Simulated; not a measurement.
# K2MnF4: which magnetic order is lowest, part 2 of 2

Aim: find out whether K2MnF4 carries moments, and which collinear order costs least.

Plane-wave spin-polarised DFT; first run at LDA with U = 4 eV on Mn d; each input names its own settings.

So far, largest site moment (μB): step 2 (run 1 (ferro +)) 4.17.

In doubt: couplings from runs with rigid moments are approximate, which bears on exchange couplings and what follows from them.

**3. Run 2 (antiferro q=(0,0,1/2) +−)**

Level of this step: LDA with U = 4 eV on Mn d; plane-wave spin-polarised DFT, collinear, default PAW files, self-consistent single point.

Wavevectors q are in fractions of the reciprocal vectors of the first cell as typed.

Now an order with opposed moments, at the same cutoff and smearing.

The shells start from the occupation matrices of the lowest run so far, in the hope that the orders share one orbital state.

This order needs a doubled cell of 14 atoms.

File input.yaml:

```yaml
crystal:
  lattice:
    - [-2.0772624907, 2.0772624907, 6.6026141414]
    - [2.0772624907, -2.0772624907, 6.6026141414]
    - [4.1545249814, 4.1545249814, -13.2052282828]
  atoms:
    - { symbol: K, position: [0.35459956, 0.35459956, 0.0] }
    - { symbol: K, position: [0.35459956, 0.35459956, 0.5] }
    - { symbol: K, position: [0.64540044, 0.64540044, 0.0] }
    - { symbol: K, position: [0.64540044, 0.64540044, 0.5] }
    - { symbol: Mn, position: [0.0, 0.0, 0.0], spin: 4.5 }
    - { symbol: Mn, position: [0.0, 0.0, 0.5], spin: -4.5 }
    - { symbol: F, position: [0.15976346, 0.15976346, 0.0] }
    - { symbol: F, position: [0.15976346, 0.15976346, 0.5] }
    - { symbol: F, position: [0.84023654, 0.84023654, 0.0] }
    - { symbol: F, position: [0.84023654, 0.84023654, 0.5] }
    - { symbol: F, position: [0.5, 0.0, 0.25] }
    - { symbol: F, position: [0.5, 0.0, 0.75] }
    - { symbol: F, position: [0.0, 0.5, 0.25] }
    - { symbol: F, position: [0.0, 0.5, 0.75] }
magnetization:
  spin_polarized: true
kpoints:
  mp_grid: { grid: [8, 8, 4] }
hamiltonian:
  xc: lda
  hubbard:
    occupation_matrices:
      a2_more:
        matrix:
          - [0.9961, 0.0, 0.0, 0.0, 0.0]
          - [0.0, 0.998, 0.0, 0.0, 0.0]
          - [0.0, 0.0, 0.998, 0.0, 0.0]
          - [0.0, 0.0, 0.0, 0.9952, 0.0]
          - [0.0, 0.0, 0.0, 0.0, 0.998]
      a2_less:
        matrix:
          - [0.0894, 0.0, 0.0, 0.0, 0.0]
          - [0.0, 0.0315, 0.0, 0.0, 0.0]
          - [0.0, 0.0, 0.0315, 0.0, 0.0]
          - [0.0, 0.0, 0.0, 0.0836, 0.0]
          - [0.0, 0.0, 0.0, 0.0, 0.0303]
    sites:
      - { site: 4, l: d, u_eff: 4.0, starting_ns: [{ spin: up, occupation_matrix: a2_more }, { spin: down, occupation_matrix: a2_less }] }
      - { site: 5, l: d, u_eff: 4.0, starting_ns: [{ spin: up, occupation_matrix: a2_less }, { spin: down, occupation_matrix: a2_more }] }
    projectors: ortho-atomic
scf:
  occupations: { method: fermi_dirac, width: 0.1 }
  lower_state_search: "off"
checkpoint:
  write: ground.run
  compress: false
  write_wavefunctions: false
  write_every: 100000
```

Run with:

```bash
dft run input.yaml --threads 4 --pin off --max-ram 8192MiB --backend cpu --events-out ev --progress --plain --runs-dir out
```

Numbers of over 12 decimals in the logs are rounded to 6 here.

Output:

```text
[...]
Crystal: 14 atoms, lattice volume = 227.923 Å³
Basis set: ecut = 420 eV, 4417 PW (Γ), FFT grids on a1+a2+a3, a2, −a1+a2
Bands: 80, of which v1, the nominal top of the filled ones, is band 61 counted from 1 (60 counted from 0)
Symmetry: 8 space group operations
[...]
k-points: 55 of 256
[...]
Starting moments: Σ|m| = 9 μB on 2 of 14 sites
Starting magnetic order: antiferromagnet; a translation exchanges its spin sublattices: spin-degenerate at every k-point
[...]
SCF iter   1: F=—  HF=-20068.333952 eV  |F-HF|=—  |Δ(HF+E_count)|=         —  Δρ=2.62e-1 (↑2.62e-1 ↓2.62e-1)  dr2=5.18e2  dr2_m=2.59e1  M=0.000 μB ∫|m|=2.888 μB  β_m=0.30  ethr=3.10e-3  ⟨swp⟩=6.0  Hψ=17674  notcnv=0  defer=354
[...]
SCF iter   2: F=—  HF=-20032.735217 eV  |F-HF|=—  |Δ(HF+E_count)|=    3.56e1  Δρ=6.26e-2 (↑6.26e-2 ↓6.26e-2)  dr2=1.33e1  dr2_m=3.20e0  M=0.000 μB ∫|m|=9.601 μB  β_m=1.00  ethr=3.10e-3  ⟨swp⟩=10.0  Hψ=22091  notcnv=0  defer=461
[...]
spin=Collinear: Resta preconditioning applied to the charge; magnetization (m = ρ↑ − ρ↓) channel mixes plain (no charge-response kernel on spin).
SCF iter   3: F=—  HF=-20029.075709 eV  |F-HF|=—  |Δ(HF+E_count)|=    3.66e0  Δρ=2.66e-2 (↑2.66e-2 ↓2.66e-2)  dr2=4.67e0  dr2_m=8.25e-2  M=0.000 μB ∫|m|=9.699 μB  β_m=1.00  ethr=3.10e-3  ⟨swp⟩=5.1  Hψ=10127  notcnv=0  defer=556
[...]
SCF iter  13: F=-20029.479286 eV  HF=-20029.479286 eV  |F-HF|=1.67e-9  |Δ(HF+E_count)|=   1.51e-8  Δρ=7.52e-7 (↑7.52e-7 ↓7.52e-7)  dr2=5.80e-9  dr2_m=4.27e-12  M=0.000 μB ∫|m|=9.716 μB  ethr=8.20e-11  ⟨swp⟩=13.2  Hψ=20479  notcnv=0
SCF 1 converged in 13 iterations: F = -20029.479286 eV  dr2 = 5.80e-9
[...]
SCF converged after 13 iterations
Magnetization: 0.0000 μB (61.0000 up, 61.0000 down)
Absolute magnetization: 9.7193 μB (∫|ρ↑−ρ↓|, with the PAW one-centre terms)
[...]
Per-site moments (μB) at R_I (Å): [(0.000591799, 1.061303), (-0.000591799, 1.061303), (0.000591799, 1.061303), (-0.000591799, 1.061303), (4.149677, 0.856871), (-4.149677, 0.856871), (0.030541, 0.870257), (-0.030541, 0.870257), (0.030541, 0.870257), (-0.030541, 0.870257), (1.4638187334234487e-17, 0.856871), (-2.1048409231462485e-17, 0.856871), (2.5707385221140535e-17, 0.856871), (-3.287222960591596e-17, 0.856871)]
Free energy (F): -20029.479286 eV
[...]
Internal energy: -20029.479286 eV  (E = F + TS)
E sigma→0 (E₀):  -20029.479286 eV
Entropy (-TS):   -0.000000 eV (-0.000 meV/atom)
Fermi energy:    6.059181 eV
[...]
--- Specified on-site occupations, and those of the state reported ---
  electrons in the specified blocks: 10.5032 specified, 10.5267 found
  site 4 (l=d) ↓: largest change of an orbital's occupation 0.0078; electrons 0.2663 specified, 0.2784 found; spectral distance 0.0082
  site 5 (l=d) ↑: largest change of an orbital's occupation 0.0078; electrons 0.2663 specified, 0.2784 found; spectral distance 0.0082
[...]
Occupation matrices written to <dir>
```

It took 25 s on 4 threads of Arm Neoverse V1, shared host; peak memory 1.7 GiB.

Site moment by atom:

```tsv
atom	site moment (μB)
K1	0.00
K2	0.00
K3	0.00
K4	0.00
Mn5	4.15
Mn6	-4.15
F7	0.03
F8	-0.03
F9	0.03
F10	-0.03
F11	0.00
F12	0.00
F13	0.00
F14	0.00
```

The run ends antiferromagnetic, with moments up to 4.15 μB, 3.82 meV an atom below the first run in free energy.

**4. Start 3: antiferro q=(0,1/2,0) +−**

A self-consistent run from these starting moments shows which magnetic state they lead to.

To compare like with like, the orbital state of the lowest run so far is carried over.

This order needs a doubled cell of 14 atoms.

This run holds the same structure in another cell (b 7.227 → 14.453 Å, c 14.453 → 7.227 Å).

File input.yaml:

```yaml
crystal:
  lattice:
    - [-2.0772624907, 2.0772624907, 6.6026141414]
    - [4.1545249814, -4.1545249814, 13.2052282828]
    - [2.0772624907, 2.0772624907, -6.6026141414]
  atoms:
    - { symbol: K, position: [0.35459956, 0.17729978, 0.0] }
    - { symbol: K, position: [0.35459956, 0.67729978, 0.0] }
    - { symbol: K, position: [0.64540044, 0.32270022, 0.0] }
    - { symbol: K, position: [0.64540044, 0.82270022, 0.0] }
    - { symbol: Mn, position: [0.0, 0.0, 0.0], spin: 4.5 }
    - { symbol: Mn, position: [0.0, 0.5, 0.0], spin: -4.5 }
    - { symbol: F, position: [0.15976346, 0.07988173, 0.0] }
    - { symbol: F, position: [0.15976346, 0.57988173, 0.0] }
    - { symbol: F, position: [0.84023654, 0.42011827, 0.0] }
    - { symbol: F, position: [0.84023654, 0.92011827, 0.0] }
    - { symbol: F, position: [0.5, 0.0, 0.5] }
    - { symbol: F, position: [0.5, 0.5, 0.5] }
    - { symbol: F, position: [0.0, 0.25, 0.5] }
    - { symbol: F, position: [0.0, 0.75, 0.5] }
magnetization:
  spin_polarized: true
kpoints:
  mp_grid: { grid: [8, 4, 8] }
hamiltonian:
  xc: lda
  hubbard:
    occupation_matrices:
      a2_more:
        matrix:
          - [0.9956, 0.0, 0.0, 0.0, 0.0]
          - [0.0, 0.998, 0.0, 0.0, 0.0]
          - [0.0, 0.0, 0.998, 0.0, 0.0]
          - [0.0, 0.0, 0.0, 0.9937, 0.0]
          - [0.0, 0.0, 0.0, 0.0, 0.998]
      a2_less:
        matrix:
          - [0.0919, 0.0, 0.0, 0.0, 0.0]
          - [0.0, 0.0319, 0.0, 0.0, 0.0]
          - [0.0, 0.0, 0.0319, 0.0, 0.0]
          - [0.0, 0.0, 0.0, 0.0914, 0.0]
          - [0.0, 0.0, 0.0, 0.0, 0.0313]
    sites:
      - { site: 4, l: d, u_eff: 4.0, starting_ns: [{ spin: up, occupation_matrix: a2_more }, { spin: down, occupation_matrix: a2_less }] }
      - { site: 5, l: d, u_eff: 4.0, starting_ns: [{ spin: up, occupation_matrix: a2_less }, { spin: down, occupation_matrix: a2_more }] }
    projectors: ortho-atomic
scf:
  occupations: { method: fermi_dirac, width: 0.1 }
  lower_state_search: "off"
checkpoint:
  write: ground.run
  compress: false
  write_wavefunctions: false
  write_every: 100000
```

Output:

```text
[...]
Crystal: 14 atoms, lattice volume = 227.923 Å³
Basis set: ecut = 420 eV, 4419 PW (Γ), FFT grids on a1+a3, a2+2a3, a3
Bands: 80, of which v1, the nominal top of the filled ones, is band 61 counted from 1 (60 counted from 0)
Symmetry: 4 space group operations
[...]
k-points: 78 of 256
[...]
Starting moments: Σ|m| = 9 μB on 2 of 14 sites
[...]
Free energy (F): -20029.453600 eV
[...]
Internal energy: -20029.453599 eV  (E = F + TS)
E sigma→0 (E₀):  -20029.453600 eV
Entropy (-TS):   -0.000000 eV (-0.000 meV/atom)
Fermi energy:    6.260867 eV
[...]
--- Specified on-site occupations, and those of the state reported ---
  electrons in the specified blocks: 10.5234 specified, 10.5175 found
[...]
Occupation matrices written to <dir>
[key lines of the parts left out:]
SCF converged after 16 iterations
Magnetization: 0.0000 μB (61.0000 up, 61.0000 down)
```

It took 43 s on 4 threads; peak memory 2.1 GiB.

Site moment by atom:

```tsv
atom	site moment (μB)
K1	0.00
K2	0.00
K3	0.00
K4	0.00
Mn5	4.16
Mn6	-4.16
F7	0.03
F8	-0.03
F9	-0.03
F10	0.03
F11	0.06
F12	-0.06
F13	0.00
F14	0.00
```

The run ends antiferromagnetic, with moments up to 4.16 μB, 1.99 meV an atom below the first run in free energy.

**5. Start 4: ferro +**

The same order again, its shells started from the orbital state of the lowest run.

File input.yaml:

```yaml
crystal:
  lattice:
    - [-2.0772624907, 2.0772624907, 6.6026141414]
    - [2.0772624907, -2.0772624907, 6.6026141414]
    - [2.0772624907, 2.0772624907, -6.6026141414]
  atoms:
    - { symbol: K, position: [0.35459956, 0.35459956, 0.0] }
    - { symbol: K, position: [0.64540044, 0.64540044, 0.0] }
    - { symbol: Mn, position: [0.0, 0.0, 0.0], spin: 4.5 }
    - { symbol: F, position: [0.15976346, 0.15976346, 0.0] }
    - { symbol: F, position: [0.84023654, 0.84023654, 0.0] }
    - { symbol: F, position: [0.5, 0.0, 0.5] }
    - { symbol: F, position: [0.0, 0.5, 0.5] }
magnetization:
  spin_polarized: true
kpoints:
  mp_grid: { grid: [8, 8, 8] }
hamiltonian:
  xc: lda
  hubbard:
    occupation_matrices:
      a2_more:
        matrix:
          - [0.9956, 0.0, 0.0, 0.0, 0.0]
          - [0.0, 0.998, 0.0, 0.0, 0.0]
          - [0.0, 0.0, 0.998, 0.0, 0.0]
          - [0.0, 0.0, 0.0, 0.9937, 0.0]
          - [0.0, 0.0, 0.0, 0.0, 0.998]
      a2_less:
        matrix:
          - [0.0919, 0.0, 0.0, 0.0, 0.0]
          - [0.0, 0.0319, 0.0, 0.0, 0.0]
          - [0.0, 0.0, 0.0319, 0.0, 0.0]
          - [0.0, 0.0, 0.0, 0.0914, 0.0]
          - [0.0, 0.0, 0.0, 0.0, 0.0313]
    sites:
      - { site: 2, l: d, u_eff: 4.0, starting_ns: [{ spin: up, occupation_matrix: a2_more }, { spin: down, occupation_matrix: a2_less }] }
    projectors: ortho-atomic
scf:
  occupations: { method: fermi_dirac, width: 0.1 }
  lower_state_search: "off"
checkpoint:
  write: ground.run
  compress: false
  write_wavefunctions: false
  write_every: 100000
```

Output:

```text
[...]
Crystal: 7 atoms, lattice volume = 113.962 Å³
Basis set: ecut = 420 eV, 2195 PW (Γ), FFT grids on a1+a3, a2+a3, a3
Bands: 40, of which v1, the nominal top of the filled ones, is band 31 counted from 1 (30 counted from 0)
Symmetry: 16 space group operations
[...]
k-points: 59 of 512
[...]
Starting moments: Σ|m| = 4.5 μB on 1 of 7 sites
[...]
Free energy (F): -10014.712886 eV
[...]
Internal energy: -10014.712885 eV  (E = F + TS)
E sigma→0 (E₀):  -10014.712886 eV
Entropy (-TS):   -0.000000 eV (-0.000 meV/atom)
Fermi energy:    6.357235 eV
[...]
--- Specified on-site occupations, and those of the state reported ---
  electrons in the specified blocks: 5.2617 specified, 5.2540 found
[...]
Occupation matrices written to <dir>
[key lines of the parts left out:]
SCF converged after 15 iterations
Magnetization: 5.0000 μB (33.0000 up, 28.0000 down)
```

The job ended after 14 s (4 threads; peak memory 0.67 GiB; 51 s of CPU time).

The run ends ferromagnetic, with moments up to 4.17 μB.

It ends on the same state as the earlier run of this order.

**6. The states side by side**

Lowest of the starts tried; no proof of the ground state. Ranking, by row:

```tsv
typed order	final state	order kept	energy over the lowest (meV an atom)	energy (meV a magnetic atom)	largest moment (μB)	net moment (μB a cell)	atoms
antiferro q=(0,0,1/2) +-	antiferromagnetic	yes	0	0	4.15	0	14
antiferro q=(0,1/2,0) +-	antiferromagnetic	yes	1.835	12.84	4.158	0	14
ferro +	ferromagnetic	yes	3.822	26.76	4.167	5	7
```

**7. Do the couplings give these energies?**

Couplings from a run on the lowest state (rigid moments), the nearest shells, then any above a tenth of the largest J:

```tsv
pair	distance (Å)	mean J (meV)	range within the shell (meV)
Mn–Mn	4.15	-4.17	0
Mn–Mn	5.88	-0.0544	0
Mn–Mn	7.23	-5.5e-4	0
Mn–Mn	8.31	0.0119	0
Mn–Mn	9.29	6.0e-5	0
Mn–Mn	9.31	-1.1e-4	0
```

With E = −Σ J e·e over ordered pairs, summed pair by pair out to 11.01 Å, the orders cost (meV a magnetic atom):

```tsv
typed order	self-consistent	from the couplings
antiferro q=(0,0,1/2) +-	0.0	0.0
antiferro q=(0,1/2,0) +-	12.8	16.2
ferro +	26.8	33.4
```

**8. What came out**

| Item | Value |
| --- | --- |
| lowest state found | antiferromagnetic (typed antiferro q=(0,0,1/2) +−) |
| largest site moment in that state | 4.15 μB |
| net moment a cell in that state | 0 μB |
| next state | antiferromagnetic, 12.8 meV a magnetic atom higher |

**Reading.** Of the runs that finished, the antiferromagnetic state from the start «antiferro q=(0,0,1/2) +−» lies lowest, with moments up to 4.15 μB, 13 meV a magnetic atom below the next, another antiferromagnetic state. The moments on Mn change by no more than 1 % between the orders, so they keep their size. The couplings rank the orders as the self-consistent runs do; the largest miss is 6.60 meV, on an order at 26.8 meV.

What this leaves open: Only 3 distinct end states were reached, which is no proof of the ground state: further patterns and wavevectors are not in the ranking. The cell is a computed entry of a database, at its computed volume; whether it is the phase that this substance takes at low temperature was not checked, so the results belong to this structure alone. The program's own search for lower states was off in the run that this rests on.

[Logs and program files are shortened in this print: banners, set-up blocks, solver, clock and traceback lines can be left out without a mark of their own.]

[Logs are printed without paths, hosts, clocks, repeated set-up lines and the standing remarks that a program may print on its own settings, such as how far it seeks lower states.]

[Hosts, paths, dates, database ids (printed as entryN), source tags and the programs' standing remarks are cut or masked in the printed files.]

[Where a cell is said to come from a database of computed structures, the database is the Materials Project.]
